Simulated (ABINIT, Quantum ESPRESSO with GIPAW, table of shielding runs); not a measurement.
# NMR shieldings of RbH in space group Fm-3m by two methods, part 2 of 2

Aim: the absolute shielding of each site of RbH in space group Fm-3m by linear response (GIPAW) and by the converse method, at several levels.

ABINIT 10.8.3 and Quantum ESPRESSO with GIPAW.

So far, shielding along dipole (ppm): step 4 (converse method: dipole on Rb1; PBE, zora 0, 32 Ha, 4×4×4 …) 3010.

The database entry behind the starting cell differs from later determinations by our own check (0.1 to 0.3 % short, probably kX units), so it need not match the best structure at ambient conditions.

### 5. Converse method: dipole on Rb1; PBE, zora 0, 32 Ha, 3×3×3 (4 shifts)

Level of this step: DFT, PBE, plane-wave PAW (JTH 2.0), scalar-relativistic datasets, non-relativistic dipole terms (zora 0), shielding from the orbital moment that a nuclear dipole induces (ABINIT).

Against the first converse run the mesh is changed, to see how fast the orbital moment converges.

Contents of run.abi:

```
ndtset 2
acell 3*1.0 Angstrom
rprim
  0.00000000 3.01850000 3.01850000
  3.01850000 0.00000000 3.01850000
  3.01850000 3.01850000 0.00000000
natom 2
ntypat 2
znucl 37 1
typat 1 2
xred
  0.00000000 0.00000000 0.00000000
  0.50000000 0.50000000 0.50000000
pseudos "Rb_PBE_JTH.xml, H_PBE_JTH.xml"
ecut 32
pawecutdg 64
pawovlp -1
kptopt 3
ngkpt 3 3 3
nshiftk 4
shiftk 0.5 0.5 0.5  0.5 0 0  0 0.5 0  0 0 0.5
nband 5
occopt 1
nsym 1
symmorphi 0
istwfk *1
chkprim 0
chksymbreak 0
chksymtnons 0
optforces 0
optstress 0
pawcpxocc 2
usexcnhat 0
paral_atom 0
paral_kgb 0
prtden 0
prteig 0
prtebands 0
prtgsr 0
natnd 1
iatnd 1
atndlist 1 0 0
tolvrs1 1d-11
nstep1 50
rfddk2 1
rfdir2 1 1 1
iscf2 -3
getwfk2 -1
orbmag2 2
tolwfr2 1d-18
nstep2 30
prtwf2 0
```

Command:

```console
abinit run.abi > log
```

Numbers of over 12 decimals in the logs are rounded to 6 here.

Log:

```text
[... set-up and SCF cycles left out ...]

 Orbital magnetic moment computed with DFPT derivative wavefunctions

 Orbital magnetic moment, Cartesian directions :
 -2.98996693E-03  1.35158677E-10 -3.32202861E-10

 Chern vector, Cartesian directions :
  1.09514606E-06 -6.70261451E-12  3.33305060E-13

 Orbital magnetic moment, term-by-term breakdown :
     rho(1) CC :  -2.00224202E-03  9.40998508E-10  6.88763342E-11
    rho(1) VV1 :   7.19625226E-04 -1.09251153E-11  4.88035367E-12
    rho(1) VV2 :  -3.62547747E-05 -1.03850773E-11  9.19723544E-12
     rho(0) NL :   3.62553816E-03 -7.49952613E-10 -5.73101097E-10
   <L_R> terms :  -1.99211861E-03 -3.45801932E-11  1.57934091E-10
 <A0.An> terms :   2.35647206E-05  3.16719337E-15  1.02226739E-14
    Lamb terms :  -3.32807964E-03  0.00000000E+00  0.00000000E+00
 Chern vector, term-by-term breakdown :
  Ch CC :   5.43236464E-06 -6.79632903E-12  3.58596703E-13
 Ch vv1 :  -4.33721858E-06  9.37145261E-14 -2.52916436E-14
 Ch vv2 :   7.12533380E-21 -8.14256368E-21  6.94950068E-22
[...]
---- first-order wavefunction calculations are completed ----

 respfn : d/dk was computed, but no 2DTE, so no DDB output.

== END DATASET(S) ==
```

Along the dipole the shielding is 2990.0 ppm. The Chern vector, which should vanish, has length 1.1e-06. In mesh series on salts like this, lengths over 2.5e-7 went with errors from several ppm on light ions to many hundreds on heavy ones, so the run counts as not converged.

### 6. Converse method: dipole on Rb1; PBE, zora 3, 32 Ha, 3×3×3 (4 shifts)

Against a zora 0 run on the same mesh, two-component wave functions with spin-orbit coupling and the ZORA dipole terms are switched on, to see what they add.

Changes to run.abi since step 5:

```diff
@@ -21,4 +21,6 @@
 shiftk 0.5 0.5 0.5  0.5 0 0  0 0.5 0  0 0 0.5
-nband 5
+nband 10
 occopt 1
+zora 3
+nspinor 2
 nsym 1
```

Command:

```console
abinit run.abi > log
```

Log:

```text
[... set-up and SCF cycles left out ...]

 Orbital magnetic moment computed with DFPT derivative wavefunctions

 Orbital magnetic moment, Cartesian directions :
 -2.99999143E-03 -1.95137120E-09  1.28493635E-09

 Chern vector, Cartesian directions :
  8.08948466E-07  3.17921905E-11 -1.22143657E-11

 Orbital magnetic moment, term-by-term breakdown :
     rho(1) CC :  -1.89627112E-03 -2.26800213E-09  8.82901366E-10
    rho(1) VV1 :   6.76857807E-04  8.24669273E-13 -5.87564694E-12
    rho(1) VV2 :  -3.39256831E-05 -2.18430647E-11  1.23725736E-11
     rho(0) NL :   3.52230364E-03  3.07527536E-10  2.91215646E-10
   <L_R> terms :  -1.96448126E-03  3.01120807E-11  1.04348381E-10
 <A0.An> terms :   2.36048319E-05  9.70567160E-15 -2.59719453E-14
    Lamb terms :  -3.32807964E-03  0.00000000E+00  0.00000000E+00
 Chern vector, term-by-term breakdown :
  Ch CC :   5.06877093E-06  3.17875311E-11 -1.22537392E-11
 Ch vv1 :  -4.25982246E-06  4.65939416E-15  3.93735274E-14
 Ch vv2 :  -7.16503847E-21 -1.11666953E-21  1.61621512E-21
[...]
---- first-order wavefunction calculations are completed ----

 respfn : d/dk was computed, but no 2DTE, so no DDB output.

== END DATASET(S) ==
```

Along the dipole the shielding is 3000.0 ppm. The Chern vector, which should vanish, has length 8.1e-07. In mesh series on salts like this, lengths over 2.5e-7 went with errors from several ppm on light ions to many hundreds on heavy ones, so the run counts as not converged.

### 7. All levels side by side

The runs with the dipole on the other atom differ from those above in iatnd alone.

```tsv
level	dipole on	shielding along it (ppm)	Chern vector
PBE, zora 0, 32 Ha, 4×4×4 (4 shifts)	Rb1	3009.9	1.1e-07
PBE, zora 0, 32 Ha, 4×4×4 (4 shifts)	H2	20.0	2.1e-10
PBE, zora 0, 32 Ha, 3×3×3 (4 shifts)	Rb1	2990.0	1.1e-06
PBE, zora 0, 32 Ha, 3×3×3 (4 shifts)	H2	20.0	2.2e-09
PBE, zora 3, 32 Ha, 3×3×3 (4 shifts)	Rb1	3000.0	8.1e-07
PBE, zora 3, 32 Ha, 3×3×3 (4 shifts)	H2	19.2	1.1e-08
```

Isotropic shieldings in ppm, all without the macroscopic shape term. Core time is summed over the runs of a row, on shared hosts.

```tsv
method	functional	relativity	cutoff	mesh	core time	σ Rb1	σ H2
GIPAW	PBE	scalar	55 Ry	7×7×7	4.3 min	3023.3	20.0
converse	PBE	zora 0	32 Ha	4×4×4, 4 shifts	-	3009.9	20.0
converse (too coarse for a site)	PBE	zora 0	32 Ha	3×3×3, 4 shifts	-	2990.0	20.0
converse (too coarse for a site)	PBE	zora 3	32 Ha	3×3×3, 4 shifts	-	3000.0	19.2
```

### 8. Results

| Property | Result |
| --- | --- |
| σ_iso of 87Rb (Rb1), GIPAW | 3023.3 ppm |
| σ_iso of 87Rb (Rb1), converse, zora 0 | 3009.9 ppm |
| σ_iso of 1H (H2), GIPAW | 20.0 ppm |
| σ_iso of 1H (H2), converse, zora 0 | 20.0 ppm |

In words: Without spin-orbit coupling the converse values lie -13.4 ppm (Rb1) and -0.0 ppm (H2) from GIPAW's. From mesh 3×3×3, 4 shifts to 4×4×4, 4 shifts the converse values move by +19.9 ppm (Rb1) and +0.0 ppm (H2). Going from zora 0 to zora 3 on the same mesh moves Rb1 by +10.0 ppm and H2 by -0.8 ppm. These runs aren't converged for every site and their mesh errors needn't cancel: the change is no larger than three times the last mesh step on Rb1, so there it can't be told from mesh error. That step holds the scalar ZORA dipole terms as well as spin-orbit coupling, for the valence alone: the frozen cores keep their Lamb term, so their own relativistic and spin response is missing. The spin response has no exchange-correlation kernel (nspden 1). GIPAW's log warns of levels that differ between two diagonalisations, on empty bands alone, which the response doesn't use. This build of gipaw.x prints that it isn't audited and that its numbers are no references by themselves. Not shown: 1 further run without a result: ABINIT (a dipole far too strong) reached its time limit. GIPAW's mesh and the cutoffs were not varied. Atoms are fixed at the given structure, with no thermal motion. The shape term of a sphere, left out, would add about 5 ppm to every shielding, by GIPAW's valence susceptibility.

[Banner, clock, file and dataset-listing lines were taken out of the logs.]

[Logs are printed without paths, hosts, clocks, repeated set-up lines and the standing remarks that a program may print on its own settings, such as how far it seeks lower states.]

[Hosts, paths, dates, database ids (printed as entryN), source tags and the programs' standing remarks are cut or masked in the printed files.]

[This study's Quantum ESPRESSO runs used a patched development version (8.0dev).]
